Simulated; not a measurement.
## N_O in MgO (Fm-3m), charge −1

How does the lattice of MgO (Fm-3m) respond to N_O at charge −1, and which states lie at the filling edge? The model is a cell of 54 host atoms with 1 O taken out and 1 N put in.

Method: plane-wave PAW DFT, r2SCAN; relaxation and single points of a defect supercell at fixed charge in a uniform background.

### 1. The structure

The cell holds 54 atoms: 27 Mg, 26 O and 1 N. Cell: a = 8.925 Å, b = 8.925 Å, c = 8.925 Å, α = 60.0°, β = 60.0°, γ = 60.0°. It derives from MgO (space group Fm-3m). Nearest the centre at fractional (0.500, 0.500, 0.500): N28 at 0.00 Å, Mg51 at 2.10 Å, Mg47 at 2.10 Å, Mg35 at 2.10 Å, Mg45 at 2.10 Å, Mg29 at 2.10 Å, Mg33 at 2.10 Å, O30 at 2.98 Å. The cell carries charge −1.

Structure file:

```xyz
54
Lattice="0.0000 6.3112 6.3112 6.3112 0.0000 6.3112 6.3112 6.3112 0.0000" Properties=species:S:1:pos:R:3 pbc="T T T"
Mg    0.0000    0.0000    0.0000
O     2.1037    2.1037    2.1037
Mg    2.1037    2.1037    0.0000
O     4.2075    4.2075    2.1037
Mg    4.2075    4.2075    0.0000
O     6.3112    6.3112    2.1037
Mg    2.1037    0.0000    2.1037
O     4.2075    2.1037    4.2075
Mg    4.2075    2.1037    2.1037
O     6.3112    4.2075    4.2075
Mg    6.3112    4.2075    2.1037
O     8.4150    6.3112    4.2075
Mg    4.2075    0.0000    4.2075
O     6.3112    2.1037    6.3112
Mg    6.3112    2.1037    4.2075
O     8.4150    4.2075    6.3112
Mg    8.4150    4.2075    4.2075
O    10.5187    6.3112    6.3112
Mg    0.0000    2.1037    2.1037
O     2.1037    4.2075    4.2075
Mg    2.1037    4.2075    2.1037
O     4.2075    6.3112    4.2075
Mg    4.2075    6.3112    2.1037
O     6.3112    8.4150    4.2075
Mg    2.1037    2.1037    4.2075
O     4.2075    4.2075    6.3112
Mg    4.2075    4.2075    4.2075
N     6.3112    6.3112    6.3112
Mg    6.3112    6.3112    4.2075
O     8.4150    8.4150    6.3112
Mg    4.2075    2.1037    6.3112
O     6.3112    4.2075    8.4150
Mg    6.3112    4.2075    6.3112
O     8.4150    6.3112    8.4150
Mg    8.4150    6.3112    6.3112
O    10.5187    8.4150    8.4150
Mg    0.0000    4.2075    4.2075
O     2.1037    6.3112    6.3112
Mg    2.1037    6.3112    4.2075
O     4.2075    8.4150    6.3112
Mg    4.2075    8.4150    4.2075
O     6.3112   10.5187    6.3112
Mg    2.1037    4.2075    6.3112
O     4.2075    6.3112    8.4150
Mg    4.2075    6.3112    6.3112
O     6.3112    8.4150    8.4150
Mg    6.3112    8.4150    6.3112
O     8.4150   10.5187    8.4150
Mg    4.2075    4.2075    8.4150
O     6.3112    6.3112   10.5187
Mg    6.3112    6.3112    8.4150
O     8.4150    8.4150   10.5187
Mg    8.4150    8.4150    8.4150
O    10.5187   10.5187   10.5187
```

Known beforehand: the electronic dielectric constant, 3.24, and the static one, 10.37, from a response run on this crystal (DFPT, PBEsol) at that run's own cell.

The cell's shortest repeat is 8.9 Å.

### 2. Geometry, r2SCAN

Each atom starts 0.05 Å or so off its site in a random direction: a symmetric start keeps its symmetry, and would miss off-centre moves and Jahn–Teller distortions. Forces are taken at one point at (¼, ¼, ¼). The cell holds 1 electron more than the neutral one, with a uniform background that keeps it neutral on the whole.

qm1.relax/input.yaml reads:

```yaml
crystal:
  lattice:
    - [0.0, 2.10374764, 2.10374764]
    - [2.10374764, 0.0, 2.10374764]
    - [2.10374764, 2.10374764, 0.0]
  atoms:
    - { symbol: Mg, position: [0.0, 0.0, 0.0] }
    - { symbol: O, position: [0.5, 0.5, 0.5] }
  supercell: [3, 3, 3]
  defects: [{ substitution: { at: 27, symbol: "N" } }]
total_charge: -1
basis:
  ecutwfc: 500
  xc_grid: 2
hamiltonian:
  xc: r2scan
  pseudopotentials: { kind: paw, paw: { folder: soft_1 } }
kpoints:
  mp_grid: { grid: [1, 1, 1], shift: [0.25, 0.25, 0.25] }
scf:
  occupations: { method: fixed }
  max_iter: 100
output:
  forces: true
  charged_corrections: { epsilon: 3.24, static_epsilon: 10.37 }
relax:
  f_tol: 0.02
  max_steps: 80
  random_displacement: { amplitude: 0.05, seed: 7894 }
checkpoint:
  write: "../qm1.relax.run"
  compress: false
  write_wavefunctions: true
  write_every: 100000
```

Started as:

```sh
$ dft run input.yaml --threads 4 --pin off --max-ram 7536MiB --backend cpu --events-out ev --progress --plain --runs-dir out
```

Numbers of over 12 decimals in the logs are rounded to 6 here.

Log:

```text
[... repeated set-up lines and file paths are left out, and long positions are rounded to six places ...]
Engine: dft, x86_64-unknown-linux-gnu
Pseudopotentials: kind: paw
Pseudopotential: Mg, paw, valence charge 10, recommended cutoff 500 eV (meta_gga), soft_1/Mg.paw
Pseudopotential: O, paw, valence charge 6, recommended cutoff 500 eV (meta_gga), soft_1/O.paw
Pseudopotential: N, paw, valence charge 5, recommended cutoff 500 eV (meta_gga), soft_1/N.paw
Functional definition: r2SCAN
  parameter k0 = 0.174
  parameter k1 = 0.065
  parameter a1 = 4.9479
  exchange = r2scan_x(k0 = k0, k1 = k1, a1 = a1)
  correlation = r2scan_c
Crystal: 54 atoms, lattice volume = 502.776 Å³
Basis set: ecut = 500 eV, 12675 PW (Γ), exchange–correlation on 144×144×144 points (8 copies of the dense FFT grid, shifted against one another)
Bands: 270, of which v1, the nominal top of the filled ones, is band 216 counted from 1 (215 counted from 0)
Symmetry: 1 space group operations
k-points: 1
Non-local potential: Mg, projectors of the file, l = 0: 3, l = 1: 2, l = 2: 1
Non-local potential: O, projectors of the file, l = 0: 2, l = 1: 2, l = 2: 1
Non-local potential: N, projectors of the file, l = 0: 2, l = 1: 2, l = 2: 1
PAW form: soft (Blöchl's): semilocal exchange-correlation on the pseudo side does not see the compensation charge
PAW frozen core: Mg, regenerated for the run's functional (the file was generated under x = pbe(κ = 0.804, μ = 0.219515), c = pbe(β = 0.066725))
PAW frozen core: O, regenerated for the run's functional (the file was generated under x = pbe(κ = 0.804, μ = 0.219515), c = pbe(β = 0.066725))
PAW frozen core: N, regenerated for the run's functional (the file was generated under x = pbe(κ = 0.804, μ = 0.219515), c = pbe(β = 0.066725))
PAW one-centre angular grid: Mg, 302 points (default); XC on 224 Gauss nodes
PAW one-centre angular grid: O, 302 points (default); XC on 160 Gauss nodes
PAW one-centre angular grid: N, 302 points (default); XC on 160 Gauss nodes
Initial density: superposition of atomic densities (chi_scale 0.1, normalization cell, long waves kept (reshape's long-wave potential 0.16 eV rms))
Initial wavefunctions: pseudopotential atomic-orbital guess
Functional: x = r2scan, c = r2scan; τ floored in thin density (d = 2e-4 eV/Å³)
SCF iter   1: F=—  HF=-67248.103079 eV  |F-HF|=—  |Δ(HF+E_count)|=         —  Δρ=8.02e-2  dr2=2.60e1  dr2_τ=2.49e0  ethr=3.10e-3  ⟨swp⟩=5.0  Hψ=773  notcnv=0  defer=52
preconditioner: auto → Resta (q_TF=auto, 2.660 Å⁻¹)  ε∞=3.0  [insulator: Δε(μ)=5.373 eV  Ē_g=17.128 eV  n_scr=168 (ndim 8)  ℏωp=24.3 eV  f_vac=0.000  ε∞_Penn≈3.0]
SCF iter   2: F=—  HF=-67252.850919 eV  |F-HF|=—  |Δ(HF+E_count)|=    4.75e0  Δρ=3.94e-2  dr2=5.93e0  dr2_τ=4.43e-1  ethr=3.10e-3  ⟨swp⟩=2.0  Hψ=486  notcnv=0  defer=46
SCF iter   3: F=—  HF=-67255.712937 eV  |F-HF|=—  |Δ(HF+E_count)|=    2.86e0  Δρ=1.32e-2  dr2=6.58e-1  dr2_τ=1.08e-1  ethr=1.37e-3  ⟨swp⟩=3.0  Hψ=479  notcnv=0  defer=52
SCF iter   4: F=—  HF=-67256.036376 eV  |F-HF|=—  |Δ(HF+E_count)|=   3.23e-1  Δρ=3.43e-3  dr2=5.18e-2  dr2_τ=6.46e-3  ethr=1.52e-4  ⟨swp⟩=3.0  Hψ=373  notcnv=0  defer=52
SCF iter   5: F=—  HF=-67256.044843 eV  |F-HF|=—  |Δ(HF+E_count)|=   8.47e-3  Δρ=9.70e-4  dr2=2.92e-3  dr2_τ=3.02e-4  ethr=1.20e-5  ⟨swp⟩=2.0  Hψ=384  notcnv=0  defer=52
SCF iter   6: F=—  HF=-67256.047922 eV  |F-HF|=—  |Δ(HF+E_count)|=   3.08e-3  Δρ=4.33e-4  dr2=6.11e-4  dr2_τ=8.70e-5  ethr=6.75e-7  ⟨swp⟩=2.0  Hψ=349  notcnv=0  defer=52
SCF iter   7: F=—  HF=-67256.047867 eV  |F-HF|=—  |Δ(HF+E_count)|=   5.45e-5  Δρ=7.48e-5  dr2=1.70e-5  dr2_τ=2.21e-6  ethr=1.41e-7  ⟨swp⟩=2.0  Hψ=333  notcnv=0  defer=52
SCF iter   8: F=-67256.047876 eV  HF=-67256.047877 eV  |F-HF|=3.64e-7  |Δ(HF+E_count)|=   9.49e-6  Δρ=2.00e-5  dr2=1.48e-6  dr2_τ=1.99e-7  ethr=2.31e-9  ⟨swp⟩=4.0  Hψ=708  notcnv=0
SCF 1 converged in 8 iterations: F = -67256.047876 eV  dr2 = 1.48e-6
  greatest PAW one-centre occupation: 1.000 electrons in one spin orbital (limit 2), on the Mg atom at site 22 (counted from 0), in its partial waves of l = 0
relax step   1: F+E_penalty+E_count = -67256.04787630 eV  Δ(F+E_penalty+E_count) = +0.000e0 eV  max|allowed force component| = 1.442e0 eV/Å  Δτ_max = 0.0000 Å  (8 SCF iters, dr2 threshold 1.00e-5 eV, accepted)
[... the SCF cycles and remarks between the steps are left out from here to the last step ...]
relax step   2: F+E_penalty+E_count = -67256.80501269 eV  Δ(F+E_penalty+E_count) = -7.571e-1 eV  max|allowed force component| = 6.231e-1 eV/Å  Δτ_max = 0.0573 Å  (6 SCF iters, dr2 threshold 1.00e-4 eV, accepted)
relax step   3: F+E_penalty+E_count = -67257.11971521 eV  Δ(F+E_penalty+E_count) = -3.147e-1 eV  max|allowed force component| = 1.276e-2 eV/Å  Δτ_max = 0.0525 Å  (6 SCF iters, dr2 threshold 2.43e-5 eV, accepted)
iter 1 solved again at ethr=5.08e-10 eV; its pass at ethr=3.10e-3 eV (dr2=2.19e-6 eV) is discarded
SCF iter   1: F=—  HF=-67257.119716 eV  |F-HF|=—  |Δ(HF+E_count)|=         —  Δρ=2.73e-5  dr2=2.20e-6  dr2_τ=3.18e-7  ethr=5.08e-10  ⟨swp⟩=1.0  Hψ=656  notcnv=0  defer=45
SCF iter   2: F=—  HF=-67257.119716 eV  |F-HF|=—  |Δ(HF+E_count)|=   6.26e-8  Δρ=8.92e-6  dr2=1.88e-7  dr2_τ=5.59e-8  ethr=5.08e-10  ⟨swp⟩=2.0  Hψ=333  notcnv=0  defer=45
SCF iter   3: F=-67257.119716 eV  HF=-67257.119716 eV  |F-HF|=6.02e-8  |Δ(HF+E_count)|=   1.58e-7  Δρ=4.55e-6  dr2=5.58e-8  dr2_τ=5.90e-9  ethr=2.31e-11  ⟨swp⟩=3.0  Hψ=706  notcnv=0
SCF 4 converged in 3 iterations: F = -67257.119716 eV  dr2 = 5.58e-8
relax step   4: F+E_penalty+E_count = -67257.11971619 eV  Δ(F+E_penalty+E_count) = -9.759e-7 eV  max|allowed force component| = 1.271e-2 eV/Å  Δτ_max = 0.0000 Å  (3 SCF iters, accepted)
NSCF: frozen V_eff on 1 k-points
the band table was solved once a step of the walk had ended and its energy, with any forces and stress, was formed, with the checks that follow a solve (1102 applications of the Hamiltonian). They found nothing against the state; [...]
iter 1 solved again at ethr=1.29e-11 eV; its pass at ethr=3.10e-3 eV (dr2=5.57e-8 eV) is discarded
SCF iter   1: F=—  HF=-67257.119716 eV  |F-HF|=—  |Δ(HF+E_count)|=         —  Δρ=4.55e-6  dr2=5.58e-8  dr2_τ=5.89e-9  ethr=1.29e-11  ⟨swp⟩=1.0  Hψ=751  notcnv=0
SCF iter   2: F=-67257.119716 eV  HF=-67257.119716 eV  |F-HF|=2.24e-8  |Δ(HF+E_count)|=   4.39e-8  Δρ=2.65e-6  dr2=2.12e-8  dr2_τ=1.80e-9  ethr=1.29e-11  ⟨swp⟩=3.0  Hψ=648  notcnv=0
SCF 5 converged in 2 iterations: F = -67257.119716 eV  dr2 = 2.12e-8
NSCF: frozen V_eff on 1 k-points
the band table was solved once a step of the walk had ended and its energy, with any forces and stress, was formed, with the checks that follow a solve (780 applications of the Hamiltonian). They found nothing against the state; [...]
SCF converged after 2 iterations
Free energy (F): -67257.119716 eV
Harris-Foulkes:  -67257.119716 eV  (|F-HF|=2.24e-8)
Internal energy: -67257.119716 eV  (E = F + TS)
E sigma→0 (E₀):  -67257.119716 eV
Fermi energy:    9.244297 eV
--- Per-component energies (eV) ---
  E_band       = -8419.402241
  E_kinetic    = 6580.818775
  E_local      = -45629.875797  (includes V_loc(G=0)·N_el)
  E_nonlocal   = 6645.292681
  E_hartree    = 15166.083246
  E_xc         = -2663.217416
  E_vxc        = -3834.178226  (∫ρ·V_xc dr)
  E_paw        = -12633.195496  (= ΣΔE_a)
  E_vpaw       = -2757.446508  (= ΣTr[D̂ρ^β])
  E_aug_tail   = 0.007559  (compensation charges beyond the density's cutoff)
  E_vtau       = 243.812654  (kinetic-family band-sum trace: ∫τ·v_τ [+ j·A + Jᵃ·Aᵃ] dr)
  E_ewald      = -34721.465616
  E_core_change = -1.567652  (= ΣΔE_core)
  E_smearing   = -0.000000  (= −TS)
  E_closure    = 0.000000  (closes the sum)
  E_deformation_potential = -18.359847  (in the stress; not in F)
  Σ components = -67257.119716   (vs F -67257.119716, Δ=0.00e0)
--- Forces (eV/Å), atoms counted from 1 ---
  atom   1  Mg     0.00232166     0.00165437    -0.00186618
  atom   2  O      0.00167228    -0.00366646     0.00214120
  [... 9 atoms left out ...]
  atom  12  O      0.00893524     0.00056938    -0.00837756
  [... 15 atoms left out ...]
  atom  28  N     -0.00221211     0.00377232     0.00449866
  atom  29  Mg     0.00263203    -0.00014663     0.00228616
  atom  30  O      0.00359387     0.00635549     0.00180572
  [... 1 atom left out ...]
  atom  32  O      0.00309623     0.00246947     0.00974092
  atom  33  Mg     0.00122512     0.00266579    -0.00206731
  [... 1 atom left out ...]
  atom  35  Mg    -0.00569036    -0.00788075     0.00157529
  [... 9 atoms left out ...]
  atom  45  Mg    -0.00052446     0.00744930    -0.00133422
  [... 1 atom left out ...]
  atom  47  Mg     0.00253866    -0.00199146    -0.00328475
  [... 3 atoms left out ...]
  atom  51  Mg    -0.00648005    -0.00160888    -0.01025994
  [... 3 atoms left out ...]
  max |Σ_I F_I| component: 1.87e-2 eV/Å
--- Charged-cell corrections in eV (Makov–Payne, q = -1.000 e, ε = 10.370) ---
  F (periodic)     = -67257.119716  (uncorrected; the corrections below are reported, never added to it)
  E_corr1          = +0.252188  (monopole, q²α_M/2εL)
  F Makov-Payne    = -67256.867528  (F + E_corr1; no measured alignment; for a localised charge, not one spread in a band: unchecked)
  no potential alignment in this run, which stands beside a crystal: run the host's input off dft write-host-input, and read the two finished runs by dft place-levels (neither reads a slab, a wire or a sheet, whose cell leaves a vacuum)
--- Band table (eV) ---
  k-point 0: bands = ["-67.4146", "-67.3806", "-67.3797", "-67.3782", [... 262 left out ...] "21.2738", "21.3251", "21.3754", "21.4668"]
--- Relaxed structure (4 steps of the walk, 4 accepted, 0 SCFs on fresh bases) ---
  F+E_penalty+E_count = -67257.11971619 eV   max|allowed force component| = 1.271e-2 eV/Å
  atoms:
    - { symbol: Mg, position: [-2.9731636448226332e-5, 0.000530, -0.000510] }
    - { symbol: O, position: [0.166694, 0.167224, 0.166329] }
    [... 9 atoms left out ...]
    - { symbol: O, position: [0.162508, 0.500507, 0.837010] }
    [... 15 atoms left out ...]
    - { symbol: N, position: [0.499918, 0.500565, 0.499521] }
    - { symbol: Mg, position: [0.337439, 0.337882, 0.662194] }
    - { symbol: O, position: [0.499935, 0.500536, 0.837043] }
    [... 1 atom left out ...]
    - { symbol: O, position: [0.499883, 0.838014, 0.161972] }
    - { symbol: Mg, position: [0.337378, 0.663223, 0.336929] }
    [... 1 atom left out ...]
    - { symbol: Mg, position: [0.337339, 0.663013, 0.662240] }
    [... 9 atoms left out ...]
    - { symbol: Mg, position: [0.662557, 0.338084, 0.336870] }
    [... 1 atom left out ...]
    - { symbol: Mg, position: [0.662592, 0.337891, 0.662043] }
    [... 3 atoms left out ...]
    - { symbol: Mg, position: [0.662513, 0.663238, 0.336897] }
    [... 3 atoms left out ...]
```

It took 57 s on 4 threads of Intel Xeon Platinum 8259CL at 2.50GHz (Skylake/Cascade Lake), shared host; peak memory 1.5 GiB; 3.2 min of CPU time.

The steps of the relaxation:

| step | energy less that of the first step (eV) | largest force component (eV/Å) |
| --- | --- | --- |
| 1 | 0.0000 | 1.4419 |
| 2 | -0.7571 | 0.6231 |
| 3 | -1.0718 | 0.0128 |
| 4 | -1.0718 | 0.0127 |

The atoms that moved most (Å, from the sites as typed, ahead of the random displacement, the mean shift of all atoms taken out):

| atom | dx | dy | dz | length |
| --- | --- | --- | --- | --- |
| Mg45 | 0.052 | 0.000 | 0.001 | 0.052 |
| Mg47 | -0.001 | -0.052 | 0.000 | 0.052 |
| Mg29 | 0.000 | 0.001 | 0.052 | 0.052 |
| Mg33 | 0.001 | 0.051 | 0.001 | 0.051 |
| Mg35 | -0.051 | 0.000 | -0.001 | 0.051 |
| Mg51 | 0.001 | -0.001 | -0.051 | 0.051 |
| O22 | -0.027 | 0.000 | -0.027 | 0.038 |
| O16 | 0.026 | -0.027 | 0.000 | 0.038 |

The largest force component ends at 0.0127 eV/Å, within the tolerance of 0.02 eV/Å. The energy fell by 1.07 eV, counted from the randomly displaced start.

Neighbours of N28 at the end:

| atom | distance (Å) |
| --- | --- |
| Mg45 | 2.052 |
| Mg33 | 2.052 |
| Mg29 | 2.052 |
| Mg35 | 2.052 |
| Mg47 | 2.052 |
| Mg51 | 2.053 |
| O12 | 3.012 |
| O34 | 3.012 |
| O10 | 3.012 |
| O16 | 3.012 |
| O32 | 3.012 |
| O40 | 3.012 |
| O24 | 3.012 |
| O30 | 3.012 |
| O26 | 3.012 |
| O44 | 3.013 |

[end of part 1 of 2]

[Logs are printed without paths, hosts, clocks, repeated set-up lines and the standing remarks that a program may print on its own settings, such as how far it seeks lower states.]

[Hosts, paths, dates, database ids (printed as entryN), source tags and the programs' standing remarks are cut or masked in the printed files.]

[A defect's name tells the site on which it was built; relaxed atoms can leave that site.]

[For some hosts the program warned that the k-mesh of the response run may be too coarse for force constants and the static dielectric constant; such warnings are not shown here.]
